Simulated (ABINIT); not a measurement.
# Quasiparticle gap of BP (P6_3mc) in ABINIT, part 2 of 3

How does a plane-wave GW calculation on BP (P6_3mc) run from the first input to the gap?

ABINIT 10.8.3; LDA and many-body steps on it, plane waves. Known limits of the many-body steps: not at the basis limit; coarse k mesh.

So far. Step 2 (Ground state): The gap is indirect, with the least direct gap 1.80 eV higher.

## Step 3: Bands along the symmetry lines

Level of this step: DFT, LDA, plane waves, norm-conserving pseudopotentials (ABINIT).

Levels along a band path, at the cheap level, show where the edges lie and whether the meshes to come will hold them.

The input, run.abi:

```
acell 3*1.0 Angstrom
rprim 
  3.188315636131 0.000000000018 0.000000000000
  -1.594157818081 2.761162336164 0.000000000000
  0.000000000000 0.000000000000 5.290073530000
ntypat 2
znucl 5 15
natom 4
typat 1 1 2 2
xred 
  0.666666666667 0.333333333333 0.500407340000
  0.333333333333 0.666666666667 0.000407340000
  0.666666666667 0.333333333333 0.874592660000
  0.333333333333 0.666666666667 0.374592660000
pp_dirpath "pseudos"
pseudos "B.upf, P.upf"
ecut 34
iscf -2
irdden 1
kptopt 0
nkpt 75
kpt 
  0.00000000 0.00000000 0.00000000
  0.06250000 0.00000000 0.00000000
  0.12500000 0.00000000 0.00000000
  0.18750000 0.00000000 0.00000000
  0.25000000 0.00000000 0.00000000
  0.31250000 0.00000000 0.00000000
  0.37500000 0.00000000 0.00000000
  0.43750000 0.00000000 0.00000000
  0.50000000 0.00000000 0.00000000
  0.47916667 0.04166667 0.00000000
  0.45833333 0.08333333 0.00000000
  0.43750000 0.12500000 0.00000000
  0.41666666 0.16666666 0.00000000
  0.39583333 0.20833333 0.00000000
  0.37500000 0.25000000 0.00000000
  0.35416666 0.29166666 0.00000000
  0.33333333 0.33333333 0.00000000
  0.29166666 0.29166666 0.00000000
  0.25000000 0.25000000 0.00000000
  0.20833333 0.20833333 0.00000000
  0.16666666 0.16666666 0.00000000
  0.12500000 0.12500000 0.00000000
  0.08333333 0.08333333 0.00000000
  0.04166667 0.04166667 0.00000000
  0.00000000 0.00000000 0.00000000
  0.00000000 0.00000000 0.06250000
  0.00000000 0.00000000 0.12500000
  0.00000000 0.00000000 0.18750000
  0.00000000 0.00000000 0.25000000
  0.00000000 0.00000000 0.31250000
  0.00000000 0.00000000 0.37500000
  0.00000000 0.00000000 0.43750000
  0.00000000 0.00000000 0.50000000
  0.06250000 0.00000000 0.50000000
  0.12500000 0.00000000 0.50000000
  0.18750000 0.00000000 0.50000000
  0.25000000 0.00000000 0.50000000
  0.31250000 0.00000000 0.50000000
  0.37500000 0.00000000 0.50000000
  0.43750000 0.00000000 0.50000000
  0.50000000 0.00000000 0.50000000
  0.47916667 0.04166667 0.50000000
  0.45833333 0.08333333 0.50000000
  0.43750000 0.12500000 0.50000000
  0.41666666 0.16666666 0.50000000
  0.39583333 0.20833333 0.50000000
  0.37500000 0.25000000 0.50000000
  0.35416666 0.29166666 0.50000000
  0.33333333 0.33333333 0.50000000
  0.29166666 0.29166666 0.50000000
  0.25000000 0.25000000 0.50000000
  0.20833333 0.20833333 0.50000000
  0.16666666 0.16666666 0.50000000
  0.12500000 0.12500000 0.50000000
  0.08333333 0.08333333 0.50000000
  0.04166667 0.04166667 0.50000000
  0.00000000 0.00000000 0.50000000
  0.50000000 0.00000000 0.50000000
  0.50000000 0.00000000 0.43750000
  0.50000000 0.00000000 0.37500000
  0.50000000 0.00000000 0.31250000
  0.50000000 0.00000000 0.25000000
  0.50000000 0.00000000 0.18750000
  0.50000000 0.00000000 0.12500000
  0.50000000 0.00000000 0.06250000
  0.50000000 -0.00000000 0.00000000
  0.33333333 0.33333333 0.50000000
  0.33333333 0.33333333 0.43750000
  0.33333333 0.33333333 0.37500000
  0.33333333 0.33333333 0.31250000
  0.33333333 0.33333333 0.25000000
  0.33333333 0.33333333 0.18750000
  0.33333333 0.33333333 0.12500000
  0.33333333 0.33333333 0.06250000
  0.33333333 0.33333333 0.00000000
istwfk *1
nband 19
nbdbuf 6
tolwfr 1e-07
nstep 50
prtwf 0
prtvol 0
indata_prefix "in"
outdata_prefix "out"
tmpdata_prefix "tmp"
```

The run is started by

```
$ OMP_NUM_THREADS=1 mpirun -n 8 abinit run.abi > log
```

Numbers of over 12 decimals in the logs are rounded to 6 here.

What it wrote:

```text
.Version 10.8.3 of ABINIT. v10.8.2 released Aug 2026.

 Symmetries : space group P6_3 m c (#186); Bravais hP (primitive hexag.)
[... echo of the input left out ...]
== DATASET  1 ==================================================================
-   mpi_nproc: 8, omp_nthreads: 1 (-1 if OMP is not activated)

--- !DatasetInfo
iteration_state: {dtset: 1, }
dimensions: {natom: 4, nkpt: 75, mband: 19, nsppol: 1, nspinor: 1, nspden: 1, mpw: 3006, }
cutoff_energies: {ecut:  34.0, pawecutdg:  -1.0, }
electrons: {nelect:   1.60000000E+01, charge:   0.00000000E+00, occopt:   1.00000000E+00, tsmear:   1.00000000E-02, }

 Real(R)+Recip(G) space primitive vectors, cartesian coordinates (Bohr,Bohr^-1):
 R(1)=  6.0250434  0.0000000  0.0000000  G(1)=  0.1659739  0.0958251  0.0000000
 R(2)= -3.0125217  5.2178406  0.0000000  G(2)=  0.0000000  0.1916502  0.0000000
 R(3)=  0.0000000  0.0000000  9.9967902  G(3)=  0.0000000  0.0000000  0.1000321
 Unit cell volume ucvol=  3.1427625E+02 bohr^3
 Angles (23,13,12)=  9.00000000E+01  9.00000000E+01  1.20000000E+02 degrees

 getcut: wavevector=  0.0000  0.0000  0.0000  ngfft=  32  32  54
         ecut(hartree)=     34.000   => boxcut(ratio)=   2.02342

--- Pseudopotential description ------------------------------------------------
- B Generated using ONCVPSP code by D. R. Hamann
-  5.00000   3.00000  180309                  znucl, zion, pspdat
12 -1012 1 -1 1498                            pspcod,pspxc,lmax,lloc,mmax
     nproj     2     2     0
  pspatm : epsatm=    3.19369156
         --- l  ekb(1:nproj) -->
             0    8.437831    1.245441
             1   -3.670611   -0.766497
 pspatm: atomic psp has been read  and splines computed

- P Generated using ONCVPSP code by D. R. Hamann
- 15.00000   5.00000  180309                  znucl, zion, pspdat
12 -1012 2 -1 1298                            pspcod,pspxc,lmax,lloc,mmax
     nproj     2     2     2
  pspatm : epsatm=    7.03163270
         --- l  ekb(1:nproj) -->
             0    6.795192    1.078292
[...]
pspatm: atomic psp has been read  and splines computed

--------------------------------------------------------------------------------

================================================================================
 prteigrs : about to open file out_EIG
 Non-SCF case, kpt    1 (  0.00000  0.00000  0.00000), residuals and eigenvalues=
  5.76E-08  4.15E-08  3.62E-08  3.05E-08  5.37E-08  5.83E-08  4.78E-08  6.96E-08
  2.61E-08  4.94E-08  4.41E-08  4.49E-08  8.50E-08  5.51E-08  3.74E-08  2.13E-07
[...]
-2.9922E-01 -1.8008E-01 -6.4217E-02  2.0195E-01  2.0195E-01  2.6336E-01
  2.7940E-01  2.7940E-01  3.7971E-01  3.7971E-01  3.9606E-01  3.9734E-01
  4.9041E-01  4.9041E-01  5.6427E-01  6.2011E-01  6.2011E-01  6.5184E-01
  7.1124E-01
 Non-SCF case, kpt    2 (  0.06250  0.00000  0.00000), residuals and eigenvalues=
[...]
6.9370E-01
 Non-SCF case, kpt    3 (  0.12500  0.00000  0.00000), residuals and eigenvalues=
[...]
6.9868E-01
[...]
Non-SCF case, kpt   74 (  0.33333  0.33333  0.06250), residuals and eigenvalues=
[...]
6.7581E-01
 Non-SCF case, kpt   75 (  0.33333  0.33333  0.00000), residuals and eigenvalues=
[...]
9.4802E-02  1.0251E-01  3.1339E-01  5.4665E-01  5.4665E-01  5.5833E-01
  5.7058E-01  5.7058E-01  6.0290E-01  6.0290E-01  6.6789E-01  6.6826E-01
  6.7670E-01

--- !ResultsGS
iteration_state: {dtset: 1, }
comment   : Summary of ground state results
lattice_vectors:
- [  6.0250434,   0.0000000,   0.0000000, ]
- [ -3.0125217,   5.2178406,   0.0000000, ]
- [  0.0000000,   0.0000000,   9.9967902, ]
lattice_lengths: [   6.02504,    6.02504,    9.99679, ]
lattice_angles: [ 90.000,  90.000, 120.000, ] # degrees, (23, 13, 12)
lattice_volume:   3.1427625E+02
convergence: {deltae:  0.000E+00, res2:  0.000E+00, residm:  9.972E-08, diffor:  0.000E+00, }
etotal    :  -1.98888109E+01
entropy   :   0.00000000E+00
fermie    :   2.79400463E-01
cartesian_stress_tensor: null
pressure_GPa: null
xred      :
- [  6.6667E-01,   3.3333E-01,   5.0041E-01,  B]
- [  3.3333E-01,   6.6667E-01,   4.0734E-04,  B]
- [  6.6667E-01,   3.3333E-01,   8.7459E-01,  P]
- [  3.3333E-01,   6.6667E-01,   3.7459E-01,  P]
cartesian_forces: null
force_length_stats: {min: null, max: null, mean: null, }

 Integrated electronic density in atomic spheres:
 ------------------------------------------------
 Atom  Sphere_radius  Integrated_density
[...]
================================================================================

 ----iterations are completed or convergence reached----

 Mean square residual over all n,k,spin=   47.833E-09; max=  99.720E-09
 reduced coordinates (array xred) for    4 atoms
[...]
cartesian coordinates (angstrom) at end:
    1      1.594158     0.920387     2.647192
    2     -1.033e-11     1.840775     0.00215486
    3      1.594158     0.920387     4.626659
    4     -1.033e-11     1.840775     1.981623
 length scales=  1.889726125908  1.889726125908  1.889726125908 bohr
              =  1.000000000000  1.000000000000  1.000000000000 angstroms
 prteigrs : about to open file out_EIG
 Eigenvalues (hartree) for nkpt=  75  k points:
 kpt#   1, nband= 19, wtk=  1.00000, kpt=  0.0000  0.0000  0.0000 (reduced coord)
[...]
kpt#   2, nband= 19, wtk=  1.00000, kpt=  0.0625  0.0000  0.0000 (reduced coord)
[...]
kpt#   3, nband= 19, wtk=  1.00000, kpt=  0.1250  0.0000  0.0000 (reduced coord)
[...]
kpt#  74, nband= 19, wtk=  1.00000, kpt=  0.3333  0.3333  0.0625 (reduced coord)
[...]
0.66928    0.66971    0.67581
 kpt#  75, nband= 19, wtk=  1.00000, kpt=  0.3333  0.3333  0.0000 (reduced coord)
  -0.13951   -0.13951    0.00279    0.01117    0.01117    0.09480    0.09480    0.10251
   0.31339    0.54665    0.54665    0.55833    0.57058    0.57058    0.60290    0.60290
   0.66789    0.66826    0.67670

== END DATASET(S) ==============================================================
================================================================================

 -outvars: echo values of variables after computation  --------
            nband          19
             nkpt          75
          spgroup         186
 [... the other variables as echoed above ...]

 Calculation completed.
```

It took 7.6 s on 8 MPI ranks of Arm Neoverse V2, shared host; peak memory 0.53 GiB.

Numbers from this step:

```yaml
gap: 0.9249 eV
k_of_the_valence_top: 0, 0, 0
k_of_the_conduction_bottom: 0.3333, 0.3333, 0
least_direct_gap: 2.730 eV
```

The gap is 0.925 eV, as in the run before at this level.

Electronic bands along the path, in eV, zero at the top of the highest filled band; v1 is the highest filled band, c1 the lowest empty one:

| point | v4 | v3 | v2 | v1 | c1 | c2 | c3 | c4 |
| --- | --- | --- | --- | --- | --- | --- | --- | --- |
| Γ | -2.11 | -0.44 | 0.00 | 0.00 | 2.73 | 2.73 | 3.17 | 3.21 |
| halfway | -3.52 | -3.48 | -1.87 | -1.25 | 1.88 | 3.98 | 4.36 | 5.23 |
| M | -6.41 | -4.34 | -4.25 | -2.06 | 1.13 | 3.70 | 4.45 | 4.66 |
| halfway | -6.44 | -5.60 | -4.34 | -3.50 | 1.91 | 3.56 | 6.00 | 6.71 |
| K | -7.30 | -5.02 | -5.02 | -4.81 | 0.92 | 7.27 | 7.27 | 7.59 |
| halfway | -4.80 | -3.82 | -2.25 | -2.10 | 3.06 | 3.73 | 4.53 | 5.26 |
| Γ | -2.11 | -0.44 | 0.00 | 0.00 | 2.73 | 2.73 | 3.17 | 3.21 |
| halfway | -1.89 | -1.89 | -0.47 | -0.47 | 3.18 | 3.18 | 3.35 | 3.73 |
| A | -1.28 | -1.28 | -1.28 | -1.28 | 3.67 | 3.67 | 4.13 | 4.13 |
| halfway | -4.04 | -4.04 | -2.60 | -2.60 | 2.58 | 2.58 | 5.24 | 5.24 |
| L | -3.44 | -3.44 | -3.32 | -3.32 | 2.12 | 2.12 | 2.67 | 2.67 |
| halfway | -5.17 | -5.17 | -3.02 | -3.02 | 2.82 | 2.82 | 4.35 | 4.35 |
| H | -6.50 | -6.50 | -2.85 | -2.85 | 3.13 | 3.13 | 4.78 | 4.78 |
| halfway | -3.97 | -3.97 | -3.63 | -3.63 | 3.77 | 3.77 | 4.96 | 4.96 |
| A | -1.28 | -1.28 | -1.28 | -1.28 | 3.67 | 3.67 | 4.13 | 4.13 |
| jump to L | -3.44 | -3.44 | -3.32 | -3.32 | 2.12 | 2.12 | 2.67 | 2.67 |
| halfway | -5.13 | -4.11 | -3.36 | -2.56 | 1.40 | 2.55 | 3.57 | 5.18 |
| M | -6.41 | -4.34 | -4.25 | -2.06 | 1.13 | 3.70 | 4.45 | 4.66 |
| jump to H | -6.50 | -6.50 | -2.85 | -2.85 | 3.13 | 3.13 | 4.78 | 4.78 |
| halfway | -7.26 | -5.45 | -3.90 | -3.90 | 2.12 | 4.71 | 4.71 | 7.23 |
| K | -7.30 | -5.02 | -5.02 | -4.81 | 0.92 | 7.27 | 7.27 | 7.59 |

## Step 4: Empty states on the mesh, 3×3×2 mesh, 176 bands

The sums over transitions need many empty states on a uniform mesh; this step solves for them.

The input, run.abi:

```
acell 3*1.0 Angstrom
rprim 
  3.188315636131 0.000000000018 0.000000000000
  -1.594157818081 2.761162336164 0.000000000000
  0.000000000000 0.000000000000 5.290073530000
ntypat 2
znucl 5 15
natom 4
typat 1 1 2 2
xred 
  0.666666666667 0.333333333333 0.500407340000
  0.333333333333 0.666666666667 0.000407340000
  0.666666666667 0.333333333333 0.874592660000
  0.333333333333 0.666666666667 0.374592660000
pp_dirpath "pseudos"
pseudos "B.upf, P.upf"
ecut 34
ngkpt 3 3 2
nshiftk 1
shiftk 0 0 0
kptopt 1
chksymbreak 0
irdden 1
istwfk *1
nband 176
prtvol 0
optdriver 6
gwr_task "HDIAGO"
paral_kgb 0
occopt 1
indata_prefix "in"
outdata_prefix "out"
tmpdata_prefix "tmp"
```

What it wrote:

```text
[banner, memory and clock lines left out]
.Version 10.8.3 of ABINIT. v10.8.2 released Aug 2026.

 Symmetries : space group P6_3 m c (#186); Bravais hP (primitive hexag.)
[... echo of the input left out ...]
== DATASET  1 ==================================================================
-   mpi_nproc: 8, omp_nthreads: 1 (-1 if OMP is not activated)

--- !DatasetInfo
iteration_state: {dtset: 1, }
dimensions: {natom: 4, nkpt: 6, mband: 176, nsppol: 1, nspinor: 1, nspden: 1, mpw: 2994, }
cutoff_energies: {ecut:  34.0, pawecutdg:  -1.0, }
electrons: {nelect:   1.60000000E+01, charge:   0.00000000E+00, occopt:   1.00000000E+00, tsmear:   1.00000000E-02, }

.Using double precision arithmetic; gwpc =  8

- Reading GS density from: in_DEN

--- Pseudopotential description ------------------------------------------------
- B Generated using ONCVPSP code by D. R. Hamann
-  5.00000   3.00000  180309                  znucl, zion, pspdat
12 -1012 1 -1 1498                            pspcod,pspxc,lmax,lloc,mmax
     nproj     2     2     0
  pspatm : epsatm=    3.19369156
         --- l  ekb(1:nproj) -->
             0    8.437831    1.245441
             1   -3.670611   -0.766497
 pspatm: atomic psp has been read  and splines computed

- P Generated using ONCVPSP code by D. R. Hamann
- 15.00000   5.00000  180309                  znucl, zion, pspdat
12 -1012 2 -1 1298                            pspcod,pspxc,lmax,lloc,mmax
     nproj     2     2     2
  pspatm : epsatm=    7.03163270
         --- l  ekb(1:nproj) -->
             0    6.795192    1.078292
             1    3.452929    0.907117
             2   -3.024864   -0.802189
 pspatm: atomic psp has been read  and splines computed

   3.27210376E+02                                ecore*ucvol(ha*bohr**3)

 Total charge density [el/Bohr^3]
)     Maximum=    1.4321E-01  at reduced coord.    0.9063    0.4688    0.9259
)     Minimum=    2.3193E-03  at reduced coord.    0.3125    0.6563    0.3704
   Integrated=    1.6000E+01

 === KS gaps after direct diagonalization ===
 Indirect band gap semiconductor
 Fundamental gap:     0.925 (eV)
   VBM:     7.603 (eV) at k: [ 0.0000E+00,  0.0000E+00,  0.0000E+00]
   CBM:     8.528 (eV) at k: [ 3.3333E-01,  3.3333E-01,  0.0000E+00]
 Direct gap:         2.730 (eV) at k: [ 0.0000E+00,  0.0000E+00,  0.0000E+00]

== END DATASET(S) ==============================================================

 -outvars: echo values of variables after computation  --------
           etotal      0.0000000000E+00
            nband         176
             nkpt           6
          spgroup         186
 [... the other variables as echoed above ...]

 Calculation completed.
```

Wall time 24 s (8 MPI ranks); peak memory 3.9 GiB.

This step gave:

```
gap                                                           : 0.9250 eV
k of the valence top                                          : 0, 0, 0
k of the conduction bottom                                    : 0.3333, 0.3333, 0
least direct gap                                              : 2.730 eV
k points computed                                             : 6
lowest point of the top converged band, above the valence top : 116.4039 eV
```

On this mesh the gap is 0.925 eV.

## Step 5: Screening, 3×3×2 mesh, 168 bands, screening to 179.6 eV

The RPA dielectric matrix is built and inverted for each q.

This step: RPA screening on LDA, plane waves, norm-conserving pseudopotentials.

run.abi: that of step 4 with these lines changed.

```diff
@@ -22,10 +22,11 @@
 chksymbreak 0
-irdden 1
 istwfk *1
-nband 176
-prtvol 0
-optdriver 6
-gwr_task "HDIAGO"
-paral_kgb 0
 occopt 1
+irdwfk 1
+optdriver 3
+nband 168
+ecuteps 6.6
+inclvkb 2
+awtr 1
+symchi 1
 indata_prefix "in"
```

What it wrote:

```text
.Version 10.8.3 of ABINIT. v10.8.2 released Aug 2026.

 Symmetries : space group P6_3 m c (#186); Bravais hP (primitive hexag.)
[... echo of the input left out ...]
== DATASET  1 ==================================================================
-   mpi_nproc: 8, omp_nthreads: 1 (-1 if OMP is not activated)

--- !DatasetInfo
iteration_state: {dtset: 1, }
dimensions: {natom: 4, nkpt: 6, mband: 168, nsppol: 1, nspinor: 1, nspden: 1, mpw: 2994, }
cutoff_energies: {ecut:  34.0, pawecutdg:  -1.0, }
electrons: {nelect:   1.60000000E+01, charge:   0.00000000E+00, occopt:   1.00000000E+00, tsmear:   1.00000000E-02, }

 SCREENING: Calculation of the susceptibility and dielectric matrices

 Based on a program developped by R.W. Godby, V. Olevano, G. Onida, and L. Reining.
 Incorporated in ABINIT by V. Olevano, G.-M. Rignanese, and M. Torrent.
.Using double precision arithmetic ; gwpc =  8

[... cell and pseudopotentials left out ...]
--------------------------------------------------------------------------------

 ==== K-mesh for the wavefunctions ====
 Number of points in the irreducible wedge :     6
[... list of points left out ...]
 Together with 12 symmetry operations and time-reversal symmetry
 yields    18 points in the full Brillouin Zone.

 ==== Q-mesh for the screening function ====
 Number of points in the irreducible wedge :     6
[... list of points left out ...]
 Together with 12 symmetry operations and time-reversal symmetry
 yields    18 points in the full Brillouin Zone.

 setmesh: FFT mesh size selected  =    20x   20x   40
          total number of points  =        16000

 vcoul_init : cutoff-mode = AUXILIARY_FUNCTION
 q-points for optical limit:   1
     1)      0.000010    0.000020    0.000030

- screening: taking advantage of time-reversal symmetry
- Maximum band index for partially occupied states nbvw = 8
- Remaining bands to be divided among processors   nbcw = 160
- Number of bands treated by each node ~20

 Number of electrons calculated from density =   16.0000; Expected =   16.0000
 average of density, n =  0.050911
 r_s =    1.6738
 omega_plasma =   21.7651 [eV]

 calculating chi0 at frequencies [eV] :
  1    0.000000E+00    0.000000E+00
  2    0.000000E+00    2.176506E+01

--------------------------------------------------------------------------------
  q-point number  1        q = ( 0.000000, 0.000000, 0.000000) [r.l.u.]
--------------------------------------------------------------------------------
[... chi0 elements left out ...]
 For q-point:  0.000010 0.000020 0.000030
  dielectric constant =  12.9462
  dielectric constant without local fields =  14.2894

  Average fulfillment of the sum rule on Im[epsilon] for q-point    1 :     90.47  [%]
[... wings left out ...]
  q-point number  2        q = ( 0.333333, 0.000000, 0.000000) [r.l.u.]
--------------------------------------------------------------------------------
[... chi0 elements left out ...]
  Average fulfillment of the sum rule on Im[epsilon] for q-point    2 :     91.87  [%]

 [... 4 further q-points ...]
```

It took 7.2 s on 8 MPI ranks; peak memory 0.91 GiB; 56 s of CPU time.

Numbers from this step:

| Quantity | Value |
| --- | --- |
| ε∞ with local fields, on this mesh, along the program's q direction | 12.95 |
| the same without local fields | 14.29 |
| plasma frequency | 21.77 eV |
| plane waves in the screening matrix | 251 |

Local fields lower ε∞ by 9 %. On a Γ-centred mesh this coarse the value itself is usually too large, while a short band sum pulls it down.

(Continued in part 3 of 3.)

[Paths, hosts, dates, memory and timing lines, banners, echoed tables and standing remarks are left out of the program output.]

[Logs are printed without paths, hosts, clocks, repeated set-up lines and the standing remarks that a program may print on its own settings, such as how far it seeks lower states.]

[Runs of the session that timed out or met a known fault of the program may be left out.]

[Hosts, paths, dates, database ids (printed as entryN), source tags and the programs' standing remarks are cut or masked in the printed files.]

[G0W0 gaps are taken among the corrected bands and points alone; a level outside them can change the order at an edge.]

[Where the unnamed code stands beside ABINIT at settings called matched, ABINIT's density can come from a denser mesh and the files from another edition; pairs whose starting gaps differed by over 0.03 eV were left out, so agreement reads better than it is.]
